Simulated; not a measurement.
**Charge state +1 of Cu_Ca in CaO (Fm-3m)**

One charge state (+1) of a substitutional impurity in CaO (Fm-3m), run in a cell of 54 host atoms with 1 Ca taken out and 1 Cu put in.

Main program and level: unnamed code; plane-wave PAW DFT, r2SCAN; relaxation and single points of a defect supercell at fixed charge in a uniform background.

**1. The starting structure**

The cell holds 54 atoms: 26 Ca, 27 O and 1 Cu. Its edges and angles: a = 10.173 Å, b = 10.173 Å, c = 10.173 Å, α = 60.0°, β = 60.0°, γ = 60.0°. It derives from CaO (space group Fm-3m). Nearest the centre at fractional (0.667, 0.667, 0.333): Cu51 at 0.00 Å, O28 at 2.40 Å, O44 at 2.40 Å, O32 at 2.40 Å, O34 at 2.40 Å, O46 at 2.40 Å, O50 at 2.40 Å, Ca21 at 3.39 Å. The cell carries charge +1.

Screening for the image-charge correction: ε∞ = 3.85, ε0 = 16.67, computed on the host (DFPT, PBEsol, on the r2SCAN cell), and a cell off the functional's own equilibrium shifts the ionic part.

The cell's shortest repeat is 10.2 Å.

**2. Relaxing the atoms, r2SCAN**

Each atom starts 0.05 Å or so off its site in a random direction: a symmetric start keeps its symmetry, and would miss off-centre moves and Jahn–Teller distortions. Forces are taken at one point at (¼, ¼, ¼). The cell holds 1 electron fewer than the neutral one, with a uniform background that keeps it neutral on the whole.

Contents of qp1.relax/input.yaml:

```yaml
crystal:
  lattice:
    - [0.0, 7.19307716, 7.19307716]
    - [7.19307716, 0.0, 7.19307716]
    - [7.19307716, 7.19307716, 0.0]
  atoms:
    - { symbol: Ca, position: [0.0, 0.0, 0.0] }
    - { symbol: O, position: [0.16666667, 0.16666667, 0.16666667] }
    - { symbol: Ca, position: [0.0, 0.0, 0.33333333] }
    - { symbol: O, position: [0.16666667, 0.16666667, 0.5] }
    - { symbol: Ca, position: [0.0, 0.0, 0.66666667] }
    - { symbol: O, position: [0.16666667, 0.16666667, 0.83333333] }
    - { symbol: Ca, position: [0.0, 0.33333333, 0.0] }
    - { symbol: O, position: [0.16666667, 0.5, 0.16666667] }
    - { symbol: Ca, position: [0.0, 0.33333333, 0.33333333] }
    - { symbol: O, position: [0.16666667, 0.5, 0.5] }
    - { symbol: Ca, position: [0.0, 0.33333333, 0.66666667] }
    - { symbol: O, position: [0.16666667, 0.5, 0.83333333] }
    - { symbol: Ca, position: [0.0, 0.66666667, 0.0] }
    - { symbol: O, position: [0.16666667, 0.83333333, 0.16666667] }
    - { symbol: Ca, position: [0.0, 0.66666667, 0.33333333] }
    - { symbol: O, position: [0.16666667, 0.83333333, 0.5] }
    - { symbol: Ca, position: [0.0, 0.66666667, 0.66666667] }
    - { symbol: O, position: [0.16666667, 0.83333333, 0.83333333] }
    - { symbol: Ca, position: [0.33333333, 0.0, 0.0] }
    - { symbol: O, position: [0.5, 0.16666667, 0.16666667] }
    - { symbol: Ca, position: [0.33333333, 0.0, 0.33333333] }
    - { symbol: O, position: [0.5, 0.16666667, 0.5] }
    - { symbol: Ca, position: [0.33333333, 0.0, 0.66666667] }
    - { symbol: O, position: [0.5, 0.16666667, 0.83333333] }
    - { symbol: Ca, position: [0.33333333, 0.33333333, 0.0] }
    - { symbol: O, position: [0.5, 0.5, 0.16666667] }
    - { symbol: Ca, position: [0.33333333, 0.33333333, 0.33333333] }
    - { symbol: O, position: [0.5, 0.5, 0.5] }
    - { symbol: Ca, position: [0.33333333, 0.33333333, 0.66666667] }
    - { symbol: O, position: [0.5, 0.5, 0.83333333] }
    - { symbol: Ca, position: [0.33333333, 0.66666667, 0.0] }
    - { symbol: O, position: [0.5, 0.83333333, 0.16666667] }
    - { symbol: Ca, position: [0.33333333, 0.66666667, 0.33333333] }
    - { symbol: O, position: [0.5, 0.83333333, 0.5] }
    - { symbol: Ca, position: [0.33333333, 0.66666667, 0.66666667] }
    - { symbol: O, position: [0.5, 0.83333333, 0.83333333] }
    - { symbol: Ca, position: [0.66666667, 0.0, 0.0] }
    - { symbol: O, position: [0.83333333, 0.16666667, 0.16666667] }
    - { symbol: Ca, position: [0.66666667, 0.0, 0.33333333] }
    - { symbol: O, position: [0.83333333, 0.16666667, 0.5] }
    - { symbol: Ca, position: [0.66666667, 0.0, 0.66666667] }
    - { symbol: O, position: [0.83333333, 0.16666667, 0.83333333] }
    - { symbol: Ca, position: [0.66666667, 0.33333333, 0.0] }
    - { symbol: O, position: [0.83333333, 0.5, 0.16666667] }
    - { symbol: Ca, position: [0.66666667, 0.33333333, 0.33333333] }
    - { symbol: O, position: [0.83333333, 0.5, 0.5] }
    - { symbol: Ca, position: [0.66666667, 0.33333333, 0.66666667] }
    - { symbol: O, position: [0.83333333, 0.5, 0.83333333] }
    - { symbol: Ca, position: [0.66666667, 0.66666667, 0.0] }
    - { symbol: O, position: [0.83333333, 0.83333333, 0.16666667] }
    - { symbol: Cu, position: [0.66666667, 0.66666667, 0.33333333] }
    - { symbol: O, position: [0.83333333, 0.83333333, 0.5] }
    - { symbol: Ca, position: [0.66666667, 0.66666667, 0.66666667] }
    - { symbol: O, position: [0.83333333, 0.83333333, 0.83333333] }
  host:
    repeats: [3, 3, 3]
    atoms:
      - { symbol: Ca, position: [0.0, 0.0, 0.0] }
      - { symbol: O, position: [0.5, 0.5, 0.5] }
total_charge: 1
basis:
  ecutwfc: 500
  xc_grid: 2
hamiltonian:
  xc: r2scan
  pseudopotentials: { kind: paw, paw: { folder: soft_1 } }
kpoints:
  mp_grid: { grid: [1, 1, 1], shift: [0.25, 0.25, 0.25] }
scf:
  occupations: { method: fixed }
  max_iter: 100
output:
  forces: true
  charged_corrections:
    epsilon: 3.85
    static_epsilon: 16.67
    defect_position: [0.666667, 0.666667, 0.333333]
relax:
  f_tol: 0.02
  max_steps: 80
  random_displacement: { amplitude: 0.05, seed: 3159 }
checkpoint:
  write: "../qp1.relax.run"
  compress: false
  write_wavefunctions: true
  write_every: 100000
```

Started as:

```bash
dft run input.yaml --threads 8 --pin off --max-ram 15073MiB --backend cpu --events-out ev --progress --plain --runs-dir out
```

Numbers of over 12 decimals in the logs are rounded to 6 here.

What it wrote:

```text
[... repeated set-up lines and file paths are left out, and long positions are rounded to six places ...]
Engine: dft, aarch64-unknown-linux-gnu
Pseudopotentials: kind: paw
Pseudopotential: Ca, paw, valence charge 10, recommended cutoff 500 eV (meta_gga), soft_1/Ca.paw
Pseudopotential: O, paw, valence charge 6, recommended cutoff 500 eV (meta_gga), soft_1/O.paw
Pseudopotential: Cu, paw, valence charge 19, recommended cutoff 500 eV (meta_gga), soft_1/Cu.paw
Functional definition: r2SCAN
  parameter k0 = 0.174
  parameter k1 = 0.065
  parameter a1 = 4.9479
  exchange = r2scan_x(k0 = k0, k1 = k1, a1 = a1)
  correlation = r2scan_c
Crystal: 54 atoms, lattice volume = 744.345 Å³
Basis set: ecut = 500 eV, 18883 PW (Γ), exchange–correlation on 150×150×150 points (8 copies of the dense FFT grid, shifted against one another)
Bands: 274, of which v1, the nominal top of the filled ones, is band 220 counted from 1 (219 counted from 0)
Symmetry: 1 space group operations
k-points: 1
Non-local potential: Ca, projectors of the file, l = 0: 3, l = 1: 2, l = 2: 2
Non-local potential: O, projectors of the file, l = 0: 2, l = 1: 2, l = 2: 1
Non-local potential: Cu, projectors of the file, l = 0: 3, l = 1: 2, l = 2: 3, l = 3: 1
PAW form: soft (Blöchl's): semilocal exchange-correlation on the pseudo side does not see the compensation charge
PAW frozen core: Ca, regenerated for the run's functional (the file was generated under x = pbe(κ = 0.804, μ = 0.219515), c = pbe(β = 0.066725))
PAW frozen core: O, regenerated for the run's functional (the file was generated under x = pbe(κ = 0.804, μ = 0.219515), c = pbe(β = 0.066725))
PAW frozen core: Cu, regenerated for the run's functional (the file was generated under x = pbe(κ = 0.804, μ = 0.219515), c = pbe(β = 0.066725))
PAW one-centre angular grid: Ca, 302 points (default); XC on 160 Gauss nodes
PAW one-centre angular grid: O, 302 points (default); XC on 160 Gauss nodes
PAW one-centre angular grid: Cu, 590 points (default); XC on 160 Gauss nodes
Initial density: superposition of atomic densities (chi_scale 0.1, normalization cell, long waves kept (reshape's long-wave potential 0.16 eV rms))
Initial wavefunctions: pseudopotential atomic-orbital guess
Functional: x = r2scan, c = r2scan; τ floored in thin density (d = 2e-4 eV/Å³)
SCF iter   1: F=—  HF=-69461.924106 eV  |F-HF|=—  |Δ(HF+E_count)|=         —  Δρ=1.18e-1  dr2=1.20e2  dr2_τ=1.63e0  ethr=3.10e-3  ⟨swp⟩=7.0  Hψ=853  notcnv=0  defer=51
preconditioner: auto → Resta (q_TF=auto, 2.499 Å⁻¹)  ε∞=3.2  [insulator: Δε(μ)=0.036 eV  Ē_g=17.738 eV  n_scr=180 (ndim 8)  ℏωp=26.5 eV  f_vac=0.000  ε∞_Penn≈3.2]
SCF iter   2: F=—  HF=-69464.524835 eV  |F-HF|=—  |Δ(HF+E_count)|=    2.60e0  Δρ=9.91e-2  dr2=4.91e1  dr2_τ=1.80e0  ethr=3.10e-3  ⟨swp⟩=4.0  Hψ=607  notcnv=0  defer=52
SCF iter   3: F=—  HF=-69449.756381 eV  |F-HF|=—  |Δ(HF+E_count)|=    1.48e1  Δρ=3.27e-2  dr2=7.60e0  dr2_τ=4.40e-1  ethr=3.10e-3  ⟨swp⟩=4.0  Hψ=741  notcnv=0  defer=50
SCF iter   4: F=—  HF=-69450.474883 eV  |F-HF|=—  |Δ(HF+E_count)|=   7.19e-1  Δρ=3.01e-2  dr2=6.22e0  dr2_τ=3.96e-1  ethr=1.73e-3  ⟨swp⟩=4.0  Hψ=392  notcnv=0  defer=50
SCF iter   5: F=—  HF=-69450.514489 eV  |F-HF|=—  |Δ(HF+E_count)|=   3.96e-2  Δρ=2.39e-2  dr2=4.07e0  dr2_τ=3.86e-1  ethr=1.41e-3  ⟨swp⟩=3.0  Hψ=412  notcnv=0  defer=49
SCF iter   6: F=—  HF=-69450.342697 eV  |F-HF|=—  |Δ(HF+E_count)|=   1.72e-1  Δρ=2.18e-2  dr2=3.08e0  dr2_τ=1.01e-1  ethr=9.25e-4  ⟨swp⟩=2.0  Hψ=341  notcnv=0  defer=50
SCF iter   7: F=—  HF=-69450.392767 eV  |F-HF|=—  |Δ(HF+E_count)|=   5.01e-2  Δρ=1.99e-2  dr2=2.28e0  dr2_τ=1.13e-1  ethr=7.00e-4  ⟨swp⟩=2.0  Hψ=295  notcnv=0  defer=52
SCF iter   8: F=—  HF=-69450.254075 eV  |F-HF|=—  |Δ(HF+E_count)|=   1.39e-1  Δρ=1.18e-2  dr2=7.71e-1  dr2_τ=1.58e-2  ethr=5.19e-4  ⟨swp⟩=2.0  Hψ=228  notcnv=0  defer=49
SCF iter   9: F=—  HF=-69450.312821 eV  |F-HF|=—  |Δ(HF+E_count)|=   5.87e-2  Δρ=1.72e-2  dr2=1.81e0  dr2_τ=5.99e-2  ethr=1.75e-4  ⟨swp⟩=2.0  Hψ=297  notcnv=0  defer=52  recentre
SCF iter  10: F=—  HF=-69450.269035 eV  |F-HF|=—  |Δ(HF+E_count)|=   4.38e-2  Δρ=1.45e-2  dr2=1.06e0  dr2_τ=2.25e-2  ethr=1.75e-4  ⟨swp⟩=2.0  Hψ=229  notcnv=0  defer=52
[...]
SCF iter  91: F=—  HF=-69450.222551 eV  |F-HF|=—  |Δ(HF+E_count)|=   1.62e-4  Δρ=5.88e-3  dr2=1.91e-1  dr2_τ=6.06e-3  ethr=1.75e-6  ⟨swp⟩=1.0  Hψ=225  notcnv=0  defer=49
SCF iter  92: F=—  HF=-69450.222661 eV  |F-HF|=—  |Δ(HF+E_count)|=   1.10e-4  Δρ=9.91e-3  dr2=5.04e-1  dr2_τ=1.62e-2  ethr=1.75e-6  ⟨swp⟩=1.0  Hψ=225  notcnv=0  defer=49  recentre
SCF iter  93: F=—  HF=-69450.222476 eV  |F-HF|=—  |Δ(HF+E_count)|=   1.84e-4  Δρ=7.22e-3  dr2=2.73e-1  dr2_τ=8.74e-3  ethr=1.75e-6  ⟨swp⟩=1.0  Hψ=225  notcnv=0  defer=49
SCF iter  94: F=—  HF=-69450.222476 eV  |F-HF|=—  |Δ(HF+E_count)|=   8.03e-8  Δρ=5.31e-3  dr2=1.56e-1  dr2_τ=4.95e-3  ethr=1.75e-6  ⟨swp⟩=1.0  Hψ=225  notcnv=0  defer=49
SCF iter  95: F=—  HF=-69450.222771 eV  |F-HF|=—  |Δ(HF+E_count)|=   2.94e-4  Δρ=7.68e-3  dr2=3.12e-1  dr2_τ=9.59e-3  ethr=1.75e-6  ⟨swp⟩=1.0  Hψ=225  notcnv=0  defer=49
SCF iter  96: F=—  HF=-69450.223888 eV  |F-HF|=—  |Δ(HF+E_count)|=   1.12e-3  Δρ=1.17e-2  dr2=7.61e-1  dr2_τ=1.77e-2  ethr=1.75e-6  ⟨swp⟩=2.0  Hψ=226  notcnv=0  defer=50  recentre
SCF iter  97: F=—  HF=-69450.223040 eV  |F-HF|=—  |Δ(HF+E_count)|=   8.48e-4  Δρ=1.10e-2  dr2=6.73e-1  dr2_τ=1.81e-2  ethr=1.75e-6  ⟨swp⟩=1.0  Hψ=225  notcnv=0  defer=49
SCF iter  98: F=—  HF=-69450.222868 eV  |F-HF|=—  |Δ(HF+E_count)|=   1.73e-4  Δρ=1.08e-2  dr2=6.41e-1  dr2_τ=1.78e-2  ethr=1.75e-6  ⟨swp⟩=1.0  Hψ=503  notcnv=0
SCF iter  99: F=—  HF=-69450.222567 eV  |F-HF|=—  |Δ(HF+E_count)|=   3.00e-4  Δρ=8.08e-3  dr2=3.60e-1  dr2_τ=1.05e-2  ethr=1.75e-6  ⟨swp⟩=1.0  Hψ=503  notcnv=0
SCF iter 100: F=—  HF=-69450.222485 eV  |F-HF|=—  |Δ(HF+E_count)|=   8.26e-5  Δρ=6.97e-3  dr2=2.67e-1  dr2_τ=8.23e-3  ethr=1.75e-6  ⟨swp⟩=1.0  Hψ=503  notcnv=0
Error: did not converge after 100 iterations: dr2 = 2.67e-1 (threshold 1.00e-5), under the density mixer `msr1`, which `scf.mixing.algorithm: auto` chose by the deck's other keys (type `scf.mixing.algorithm: msr1` to keep it); [...]
```

Wall time 54 s (8 threads of Arm Neoverse V2, shared host); peak memory 1.8 GiB.

Reading the cycles: dr2 is the Hartree energy of the density residual (eV), the measure of convergence; HF is the Harris–Foulkes estimate of the energy, which meets the free energy F at convergence.

Residual by cycle:

cycle, log10 residual and a bar from the least value:
```
        1        2.1 ##############################
       10        0.0 #############
       19       -0.3 ###########
       28       -0.5 #########
       37       -1.6 
       46       -0.4 ##########
       55       -1.1 ####
       64       -0.2 ###########
       73       -0.4 ##########
       82       -0.5 #########
       91       -0.7 #######
      100       -0.6 ########
```

No converged result was reached; the numbers in the log don't describe the system.

After 100 cycles the residual stands at 0.27, against 0.10 at cycle 51 and a least value of 0.0077. The cap of 100 cycles in the input ended the loop.

The program's message: “Error: did not converge after 100 iterations: dr2 = 2.67e-1 (threshold 1.00e-5), under the density mixer `msr1`, which `scf.mixing.algorithm: auto` chose by the deck's other keys (type `scf.mixing.alg …”

(Part 1 of 3 ends here.)

[Logs are printed without paths, hosts, clocks, repeated set-up lines and the standing remarks that a program may print on its own settings, such as how far it seeks lower states.]

[Hosts, paths, dates, database ids (printed as entryN), source tags and the programs' standing remarks are cut or masked in the printed files.]

[A defect's name tells the site on which it was built; relaxed atoms can leave that site.]

[For some hosts the program warned that the k-mesh of the response run may be too coarse for force constants and the static dielectric constant; such warnings are not shown here.]
